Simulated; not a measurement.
# Calculated records

```xyz
4
Lattice="3.783 0.000 0.000 0.000 3.783 0.000 0.000 0.000 3.783" Properties=species:S:1:pos:R:3 pbc="T T T" subject="Cu3Au (Pm-3m): phonon-mediated transition temperature" method="DFT PBE, scalar-relativistic, plane waves, PAW; PAW set soft_1" program="unnamed code" settings_of_one_run="cutoff 420 eV, 9×9×9 k-mesh, Methfessel-Paxton occupations, smearing width 0.2 eV, 12×12×12 scattering mesh, 3×3×3 q-mesh, PAW set soft 1" cost="7 runs, 20 min in all on 4 threads of Intel Xeon Platinum 8488C (Sapphire Rapids), shared host (the runs of this entry)" notes="The resistivity is not converged: the component that moves most changes by 91 % between the two finest meshes at 300 K. No spin–orbit coupling, which matters for Au. By the run’s own test λ is not converged in the fine mesh: it moves by 29 % between the two finest. The run’s transport test calls it not converged in the mesh; ρ(300 K) moves by 91 % in the component that moves most. μ* is a typed number, phonons are harmonic, and spin fluctuations are left out; with λ this near or under μ*(1 + 0.62 λ), the formulas give Tc only to its order of magnitude, or none." meshes="q 3×3×3, k 9×9×9, scattering 12×12×12" coupling_constant_lambda="0.142" log_mean_phonon_energy_omega_log="13.3 meV"
Cu    0.000    1.891    1.891
Cu    1.891    0.000    1.891
Cu    1.891    1.891    0.000
Au    0.000    0.000    0.000
```

[Logs are printed without paths, hosts, clocks, repeated set-up lines and the standing remarks that a program may print on its own settings, such as how far it seeks lower states.]

[Hosts, paths, dates, database ids (printed as entryN), source tags and the programs' standing remarks are cut or masked in the printed files.]
